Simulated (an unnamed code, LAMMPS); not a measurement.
## Convergence of a linear-scaling basis for ionic liquid MMIM+ methanesulfonate with water at 400 K (135 atoms)

Wanted: errors and times of a linear-scaling basis for ionic liquid MMIM+ methanesulfonate with water at 400 K (135 atoms). A setting counts as converged where the r.m.s. difference of forces stays under 1 % of the r.m.s. force.

Main program and level: unnamed code; Kohn-Sham DFT, PBE+D3(BJ), PAW (set soft_2), plane waves.

**1. Set-up**

The cell holds 135 atoms: 30 C, 10 N, 70 H, 5 S and 20 O. Cell: a = 11.195 Å, b = 11.195 Å, c = 11.195 Å, α = 90.0°, β = 90.0°, γ = 90.0°. 5 MMIM+, 5 methanesulfonate, 5 H2O placed at random, at 1.24 g/cm³; overlaps pushed apart, then 10 ps at 700 K with MMFF94 bonds, angles, torsions, charges and radii (Halgren, J. Comput. Chem. 17, 490 (1996)) in harmonic and 12-6 forms; SPC/E water (Berendsen, Grigera and Straatsma, J. Phys. Chem. 91, 6269 (1987)); charges of ions scaled by 0.8. Snapshot after 30 ps at 400 K and fixed volume.

What the set-up can't give: The network of contacts between molecules at the start is that of the classical potential that made the cell, and needn't be the one that DFT or experiment would give. The density was typed from a rule of thumb and may lie off the real one at this temperature. Only the Γ point is sampled, in a cell whose shortest periodic width is 11 Å.

**2. The classical run that made the cell**

A classical potential makes the cell.

This step: classical MD, MMFF94 bonds, angles, torsions, charges and radii (Halgren, J. Comput. Chem. 17, 490 (1996)) in harmonic and 12-6 forms; SPC/E water (Berendsen, Grigera and Straatsma, J. Phys. Chem. 91, 6269 (1987)); charges of ions scaled by 0.8 (LAMMPS 22 Jul 2025 - Update 4).

The input, in.lmp:

```
# ionic liquid MMIM+ methanesulfonate with water
units real
atom_style full
boundary p p p
bond_style harmonic
angle_style harmonic
dihedral_style opls
improper_style harmonic
special_bonds lj 0 0 0.5 coul 0 0 0.75
read_data data.lmp
neigh_modify delay 0 every 1 check yes one 4000
comm_modify cutoff 12.0
timestep 0.5
thermo_style custom step time temp pe press density
thermo_modify norm yes
# push overlapping molecules apart
pair_style soft 2.6
pair_coeff * * 0.0
variable a equal ramp(1,60)
fix ad all adapt 1 pair soft a * * v_a
velocity all create 700 21200 mom yes dist gaussian
fix lim all nve/limit 0.03
fix lan all langevin 700 700 50 21201 zero yes
thermo 1000
run 3000 post no
unfix ad
pair_style lj/cut/coul/long 9.0
pair_modify mix arithmetic tail yes
pair_coeff 1 1 0.0678 3.3680   # C
pair_coeff 2 2 0.0721 3.1460   # N
pair_coeff 3 3 0.0678 3.5860   # C
pair_coeff 4 4 0.0678 3.3270   # C
pair_coeff 5 5 0.0216 2.5400   # H
pair_coeff 6 6 0.2681 3.4180   # S
# [... 22 lines left out ...]
compute msd all msd com yes
thermo 7500
fix md all nvt temp 400 400 100
run 30000 post no
print "== T400: mean square displacement over the hold $(c_msd[4]:%.2f) A^2"
unfix md
uncompute msd
write_dump all custom T400.dump id type xs ys zs modify sort id
```

Run with:

```sh
lmp -in in.lmp -log none -nocite
```

Numbers of over 12 decimals in the logs are rounded to 6 here.

The program printed:

```text
LAMMPS (22 Jul 2025 - Update 4)
Reading data file ...
  orthogonal box = (0 0 0) to (11.1955 11.1955 11.1955)
  135 atoms
  orthogonal box = (0 0 0) to (11.1955 11.1955 11.1955)
  125 bonds
  200 angles
  145 dihedrals
  25 impropers
WARNING: Bond/angle/dihedral extent > half of periodic box length
   Step          Time           Temp          PotEng         Press         Density
         0   0              700            0.58397374     1121.7517      1.2440002
      1000   500            605.96566      2.0519805      15438.933      1.2440002
      2000   1000           549.57117      2.0493429      22653.049      1.2440002
      3000   1500           597.52234      2.0287042      34027.373      1.2440002
WARNING: Bond/angle/dihedral extent > half of periodic box length
PPPM initialization ...
WARNING: System is not charge neutral, net charge = -0.0004
  G vector (1/distance) = 0.31314785
  grid = 8 8 8
  estimated relative force accuracy = 1.912533e-05
WARNING: Bond/angle/dihedral extent > half of periodic box length
   Step          Time           Temp          PotEng         Press         Density
      3000   1500           597.52234      0.30533896     28026.686      1.2440002
[... 17 lines left out ...]
WARNING: Bond/angle/dihedral extent > half of periodic box length
   Step          Time           Temp          PotEng         Press         Density
      2000   1000           628.65576     -1.2076157      10955.868      1.2440002
[... 5 lines left out ...]
WARNING: Bond/angle/dihedral extent > half of periodic box length
WARNING: Bond/angle/dihedral extent > half of periodic box length
   Step          Time           Temp          PotEng         Press         Density
[... 4 lines left out ...]
WARNING: Bond/angle/dihedral extent > half of periodic box length
WARNING: Bond/angle/dihedral extent > half of periodic box length
   Step          Time           Temp          PotEng         Press         Density
[... 2 lines left out ...]
     30000   29000          383.02137     -1.7077296      8694.8489      1.2440002
     37500   36500          402.9097      -1.8982631      14239.415      1.2440002
     45000   44000          417.0905      -1.7253772      6608.652       1.2440002
     47000   46000          413.83328     -1.7970578      5744.5478      1.2440002
WARNING: Bond/angle/dihedral extent > half of periodic box length
== T400: mean square displacement over the hold 2.80 A^2
```

The input also reads data.lmp (atoms, bonds and types; not printed here).

**3. Plane-wave single point**

The first run uses the default basis; a harder plane-wave run follows as the reference for the support functions.

The input, input.yaml:

```yaml
crystal:
  lattice:
    - [11.1955, 0.0, 0.0]
    - [0.0, 11.1955, 0.0]
    - [0.0, 0.0, 11.1955]
  atoms:
    - { symbol: C, position: [0.08087, 0.00562, 0.05952] }
    - { symbol: "N", position: [0.02315, 0.98676, 0.17563] }
    - { symbol: C, position: [0.03326, 0.05918, 0.27092] }
    - { symbol: C, position: [0.97156, 0.00879, 0.36436] }
    - { symbol: "N", position: [0.93786, 0.89472, 0.32038] }
    - { symbol: C, position: [0.86085, 0.81094, 0.38401] }
    - { symbol: C, position: [0.9752, 0.88134, 0.20696] }
    - { symbol: H, position: [0.17698, 0.97587, 0.07095] }
    - { symbol: H, position: [0.07449, 0.10312, 0.03712] }
    - { symbol: H, position: [0.04717, 0.95498, 0.98421] }
    - { symbol: H, position: [0.07283, 0.14501, 0.26975] }
    - { symbol: H, position: [0.94396, 0.02172, 0.45643] }
    - { symbol: H, position: [0.87408, 0.71571, 0.353] }
    - { symbol: H, position: [0.76861, 0.82784, 0.3543] }
    - { symbol: H, position: [0.86456, 0.8119, 0.47729] }
    - { symbol: H, position: [0.94556, 0.81097, 0.14515] }
    - { symbol: C, position: [0.69693, 0.46317, 0.66675] }
    - { symbol: "N", position: [0.62081, 0.39414, 0.59428] }
    - { symbol: C, position: [0.65374, 0.29677, 0.53303] }
    - { symbol: C, position: [0.55656, 0.25336, 0.4759] }
    - { symbol: "N", position: [0.46109, 0.3274, 0.5081] }
    - { symbol: C, position: [0.34467, 0.31736, 0.46154] }
    - { symbol: C, position: [0.50191, 0.40977, 0.57882] }
    - { symbol: H, position: [0.739, 0.40736, 0.73332] }
    - { symbol: H, position: [0.63781, 0.53581, 0.70263] }
    - { symbol: H, position: [0.76228, 0.50192, 0.61194] }
    - { symbol: H, position: [0.74624, 0.2701, 0.53346] }
    - { symbol: H, position: [0.54537, 0.18058, 0.41542] }
    - { symbol: H, position: [0.28692, 0.26724, 0.51996] }
    - { symbol: H, position: [0.34814, 0.28457, 0.3692] }
    - { symbol: H, position: [0.29204, 0.4019, 0.47215] }
    - { symbol: H, position: [0.44811, 0.48848, 0.60958] }
    [... 97 atom lines left out ...]
    - { symbol: O, position: [0.4884, 0.90823, 0.38241] }
    - { symbol: H, position: [0.43342, 0.85243, 0.42533] }
    - { symbol: H, position: [0.55354, 0.93424, 0.43772] }
    - { symbol: O, position: [0.32346, 0.90187, 0.18638] }
    - { symbol: H, position: [0.34251, 0.88692, 0.27235] }
    - { symbol: H, position: [0.30854, 0.98905, 0.17391] }
kpoints:
  mp_grid: { grid: [1, 1, 1] }
hamiltonian:
  xc: pbe
  dispersion: d3bj
scf:
  occupations: { method: fixed }
output:
  forces: true
  stress: true
  populations: true
  dos:
    method: { smearing: { sigma: 0.1 } }
    de: 0.1
    projected: { site_lists: { C: [C], H: [H], "N": ["N"], O: [O], S: [S] } }
  eigenvalues: true
  write_density: true
  write_potential: true
  volumetric_format: npy
  elf: true
```

Run with:

```sh
dft run input.yaml --threads 4 --pin off --max-ram 8192MiB --backend cpu --events-out ev --progress --plain --runs-dir out
```

The program printed:

```text
Engine: dft, x86_64-unknown-linux-gnu
Pseudopotentials: kind: paw
Pseudopotential: C, paw, valence charge 4, recommended cutoff 420 eV (normal), C.paw
Pseudopotential: N, paw, valence charge 5, recommended cutoff 420 eV (normal), N.paw
Pseudopotential: H, paw, valence charge 1, recommended cutoff 420 eV (normal), H.paw
Pseudopotential: S, paw, valence charge 6, recommended cutoff 420 eV (normal), S.paw
Pseudopotential: O, paw, valence charge 6, recommended cutoff 420 eV (normal), O.paw
[... 5 lines on functional and potentials left out ...]
Crystal: 135 atoms, lattice volume = 1403.235 Å³
Basis set: ecut = 420 eV, 27369 PW (Γ), exchange–correlation on 150×150×150 points (8 copies of the dense FFT grid, shifted against one another)
Bands: 330, of which v1, the nominal top of the filled ones, is band 195 counted from 1 (194 counted from 0)
Symmetry: 1 space group operations
Space group: P1 (ITA 1), of the structure as read, at distance tolerance 1.1e-4 Å
k-points: 1
[... 11 lines on functional and potentials left out ...]
Initial density: superposition of atomic densities (neutral atoms: chi_scale 0, normalization atom), corrected by the library's trained network
Initial wavefunctions: pseudopotential atomic-orbital guess
Functional: x = pbe(κ = 0.804, μ = 0.219515), c = pbe(β = 0.066725)
SCF iter   1: F=—  HF=-28342.149862 eV  |F-HF|=—  |Δ(HF+E_count)|=         —  Δρ=5.69e-3  dr2=5.41e-1  ethr=1.77e-3  ⟨swp⟩=4.0  Hψ=1248  notcnv=0  defer=133
preconditioner: auto → Resta (q_TF=auto, 2.204 Å⁻¹)  ε∞=2.5  [insulator: Δε(μ)=3.786 eV  Ē_g=16.031 eV  n_scr=250 (ndim 8)  ℏωp=19.3 eV  f_vac=0.210  ε∞_Penn≈2.5]
SCF iter   2: F=—  HF=-28342.005678 eV  |F-HF|=—  |Δ(HF+E_count)|=   1.44e-1  Δρ=2.77e-3  dr2=1.14e-1  ethr=1.39e-4  ⟨swp⟩=2.0  Hψ=523  notcnv=0  defer=133
SCF iter   3: F=—  HF=-28342.008814 eV  |F-HF|=—  |Δ(HF+E_count)|=   3.14e-3  Δρ=1.25e-3  dr2=3.12e-2  ethr=2.93e-5  ⟨swp⟩=2.0  Hψ=391  notcnv=0  defer=133
SCF iter   4: F=—  HF=-28342.005206 eV  |F-HF|=—  |Δ(HF+E_count)|=   3.61e-3  Δρ=4.07e-4  dr2=3.39e-3  ethr=8.01e-6  ⟨swp⟩=2.0  Hψ=391  notcnv=0  defer=133
SCF iter   5: F=—  HF=-28342.005048 eV  |F-HF|=—  |Δ(HF+E_count)|=   1.58e-4  Δρ=2.42e-4  dr2=8.14e-4  ethr=8.69e-7  ⟨swp⟩=2.0  Hψ=388  notcnv=0  defer=133
SCF iter   6: F=—  HF=-28342.004996 eV  |F-HF|=—  |Δ(HF+E_count)|=   5.24e-5  Δρ=8.84e-5  dr2=9.92e-5  ethr=2.09e-7  ⟨swp⟩=2.0  Hψ=395  notcnv=0  defer=129
SCF iter   7: F=—  HF=-28342.003191 eV  |F-HF|=—  |Δ(HF+E_count)|=   1.81e-3  Δρ=3.26e-5  dr2=1.42e-5  ethr=2.54e-8  ⟨swp⟩=2.0  Hψ=504  notcnv=0  defer=129
SCF iter   8: F=—  HF=-28342.003194 eV  |F-HF|=—  |Δ(HF+E_count)|=   3.56e-6  Δρ=1.17e-5  dr2=1.68e-6  ethr=3.65e-9  ⟨swp⟩=2.0  Hψ=392  notcnv=0  defer=129
SCF iter   9: F=—  HF=-28342.003195 eV  |F-HF|=—  |Δ(HF+E_count)|=   7.14e-7  Δρ=4.78e-6  dr2=2.80e-7  ethr=4.32e-10  ⟨swp⟩=2.0  Hψ=392  notcnv=0  defer=129
SCF iter  10: F=-28342.003195 eV  HF=-28342.003195 eV  |F-HF|=4.22e-10  |Δ(HF+E_count)|=   1.58e-7  Δρ=1.79e-6  dr2=4.80e-8  ethr=2.56e-11  ⟨swp⟩=21.0  Hψ=3160  notcnv=0
SCF 1 converged in 10 iterations: F = -28342.003195 eV  dr2 = 4.80e-8
  greatest PAW one-centre occupation: 0.881 electrons in one spin orbital (limit 2), on the O atom at site 99 (counted from 0), in its partial waves of l = 0
WARN: The input density's exchange-correlation potential varies sharply where the density is thin. Do not read a vacuum level from v_tot or v_xc, or from such a field of the output density. On a cell that repeats whose density bears no net charge and no dipole along the vacuum's axis use v_es (v_loc + v_h of the components); [...]
SCF converged after 10 iterations
Free energy (F): -28342.003195 eV
Harris-Foulkes:  -28342.003195 eV  (|F-HF|=4.22e-10)
Internal energy: -28342.003195 eV  (E = F + TS)
E sigma→0 (E₀):  -28342.003195 eV
Fermi energy:    0.042340 eV
--- Per-component energies (eV) ---
  E_band       = -3056.051209
  E_kinetic    = 9160.549135
  E_local      = -28713.023517  (includes V_loc(G=0)·N_el)
  E_nonlocal   = 2493.037844
  E_hartree    = 10444.532049
  E_xc         = -4629.317926
  E_vxc        = -5674.556951  (∫ρ·V_xc dr)
  E_paw        = -10478.210150  (= ΣΔE_a)
  E_vpaw       = -1211.078154  (= ΣTr[D̂ρ^β])
  E_aug_tail   = -0.042313  (compensation charges beyond the density's cutoff)
  E_ewald      = -6611.811173
  E_disp       = -7.717145  (pairwise vdW)
  E_smearing   = -0.000000  (= −TS)
  E_closure    = 0.000000  (closes the sum)
  Σ components = -28342.003195   (vs F -28342.003195, Δ=0.00e0)
--- Forces (eV/Å), atoms counted from 1 ---
  atom   1  C      1.72443319     1.03528766     0.09744678
  atom   2  N      0.84929212    -1.38345081    -1.85805165
  atom   3  C     -1.04934261     0.80642126     1.63624706
  atom   4  C     -0.28582464    -2.35740554    -0.63834513
  atom   5  N      0.21650724     0.27341132     0.68105242
  atom   6  C     -0.95428654    -1.60767634    -2.89339936
  atom   7  C     -1.47018563     0.25351697     0.35395133
  atom   8  H     -0.98856854     0.59458669    -0.23248438
  atom   9  H      0.28758960    -0.77401482     0.28271511
  atom  10  H     -0.83209498    -0.44418535     0.27171266
  atom  11  H      0.55414477     0.79289565    -0.28344587
  atom  12  H      0.35871611     0.78789680    -0.08355888
  atom  13  H      0.56912271     0.91797475     0.35643437
  atom  14  H     -0.03774757     0.31840904     0.42729486
[...]
atom 134  H      0.01204814     0.87773410    -1.28225051
  atom 135  H      0.71129105    -0.60080557     0.78090941
  max |Σ_I F_I| component: 1.48e-4 eV/Å
--- Stress (GPa, compression-positive) ---
        1.872068       0.110066       0.744160
        0.110066       3.547672       0.275572
        0.744160       0.275572       2.933495
  P = ⅓ Tr σ = 2.7844 GPa (27.844 kbar)
--- Band table (eV) ---
  k-point 0: bands = ["-22.8709", "-22.5122", "-22.5051", "-22.3201", [... 314 levels ...], "11.2187", "11.2948", "11.3019", "11.3825", "11.4067", "11.4504", "11.5122", "11.5597", "11.5803", "11.5891", "11.6485", "11.6912"]
--- Löwdin populations: 135 sites ---
  site symbol       q [e]
     0      C      4.3362
     1      N      4.9328
     2      C      4.0522
[...]
134      H      0.6207
  spilling = 0.017234 (of n_electrons = 390.000000)
```

It took 18 s on 4 threads of Intel Xeon 6975P-C (Granite Rapids), shared host; peak memory 1.8 GiB.

The program notes that the exchange-correlation potential is rough where the density is thin.

Read from the output:

```
free energy                                      : -28342.0032 eV
free energy per atom                             : -209.9408 eV/atom
SCF cycles                                       : 10
pressure                                         : 2.784 GPa
r.m.s. force component                           : 1.156 eV/Å
longest force                                    : 6.69 eV/Å
Fermi energy                                     : 0.04234 eV
gap (highest filled to lowest empty level) : 3.332 eV
spilling of the projection                       : 0.01723
```

The r.m.s. force component of 1.2 eV/Å sets the scale for the differences below.

**4. Plane waves at 750 eV (750 eV)**

The grid of the support functions holds more waves than the default cutoff, so they are judged against a harder plane-wave run.

input.yaml, the sections that differ from step 3:

```yaml
output:
  forces: true
  eigenvalues: true
basis:
  ecutwfc: "750 eV"
# crystal, kpoints, hamiltonian, scf: as in step 3
```

The program printed:

```text
[...]
Crystal: 135 atoms, lattice volume = 1403.235 Å³
Basis set: ecut = 750 eV, 65117 PW (Γ), exchange–correlation on 200×200×200 points (8 copies of the dense FFT grid, shifted against one another)
Bands: 330, of which v1, the nominal top of the filled ones, is band 195 counted from 1 (194 counted from 0)
Symmetry: 1 space group operations
[...]
k-points: 1
[...]
SCF iter   1: F=—  HF=-28342.667250 eV  |F-HF|=—  |Δ(HF+E_count)|=         —  Δρ=5.84e-3  dr2=5.46e-1  ethr=1.77e-3  ⟨swp⟩=4.0  Hψ=1249  notcnv=0  defer=132
[...]
SCF iter   3: F=—  HF=-28342.522906 eV  |F-HF|=—  |Δ(HF+E_count)|=   2.30e-3  Δρ=1.25e-3  dr2=3.09e-2  ethr=2.94e-5  ⟨swp⟩=2.0  Hψ=391  notcnv=0  defer=29
automatic band count: iteration 3 solves 226 bands in place of 330: the levels show a gap, and the empty bands left out lie too high to hold charge; the band table lists the bands solved (type scf.n_extra_bands for more)
SCF iter   4: F=—  HF=-28342.519445 eV  |F-HF|=—  |Δ(HF+E_count)|=   3.46e-3  Δρ=4.17e-4  dr2=3.45e-3  ethr=7.91e-6  ⟨swp⟩=2.0  Hψ=391  notcnv=0  defer=29
SCF iter   5: F=—  HF=-28342.519290 eV  |F-HF|=—  |Δ(HF+E_count)|=   1.55e-4  Δρ=2.45e-4  dr2=8.19e-4  ethr=8.83e-7  ⟨swp⟩=2.0  Hψ=397  notcnv=0  defer=29
[...]
SCF iter   9: F=—  HF=-28342.517421 eV  |F-HF|=—  |Δ(HF+E_count)|=   8.09e-7  Δρ=4.86e-6  dr2=2.95e-7  ethr=4.03e-10  ⟨swp⟩=2.0  Hψ=396  notcnv=0  defer=25
SCF iter  10: F=-28342.517421 eV  HF=-28342.517421 eV  |F-HF|=4.98e-9  |Δ(HF+E_count)|=   1.65e-7  Δρ=1.85e-6  dr2=4.95e-8  ethr=2.56e-11  ⟨swp⟩=16.0  Hψ=1173  notcnv=0
SCF 1 converged in 10 iterations: F = -28342.517421 eV  dr2 = 4.95e-8
[...]
SCF converged after 10 iterations
Free energy (F): -28342.517421 eV
[...]
Internal energy: -28342.517421 eV  (E = F + TS)
E sigma→0 (E₀):  -28342.517421 eV
Fermi energy:    0.041810 eV
[...]
Σ components = -28342.517421   (vs F -28342.517421, Δ=0.00e0)
--- Forces (eV/Å), atoms counted from 1 ---
  atom   1  C      1.72841242     1.03634953     0.08971132
  atom   2  N      0.84774642    -1.38468733    -1.85383442
  atom   3  C     -1.04667315     0.81269521     1.63597652
  atom   4  C     -0.28748315    -2.35579873    -0.63060800
[...]
atom 135  H      0.71464590    -0.61740896     0.78420958
  max |Σ_I F_I| component: 1.33e-4 eV/Å
--- Band table (eV) ---
[...]
```

The job ended after 20 s (4 threads; peak memory 3.5 GiB; 73 s of CPU time).

Forces differ from the reference by 5.5 meV/Å r.m.s., 0.48 % of their size, within a tolerance of 1 %; the energy by -3.8 meV/atom.

[end of part 1 of 4]

[Logs are printed without paths, hosts, clocks, repeated set-up lines and the standing remarks that a program may print on its own settings, such as how far it seeks lower states.]

[Hosts, paths, dates, database ids (printed as entryN), source tags and the programs' standing remarks are cut or masked in the printed files.]

[The MMFF94 radii named for the starting cell were scaled by 0.96; in molecules described by MMFF94, hydrogen bound to N, O or S took a small fixed 12-6 site in their place.]
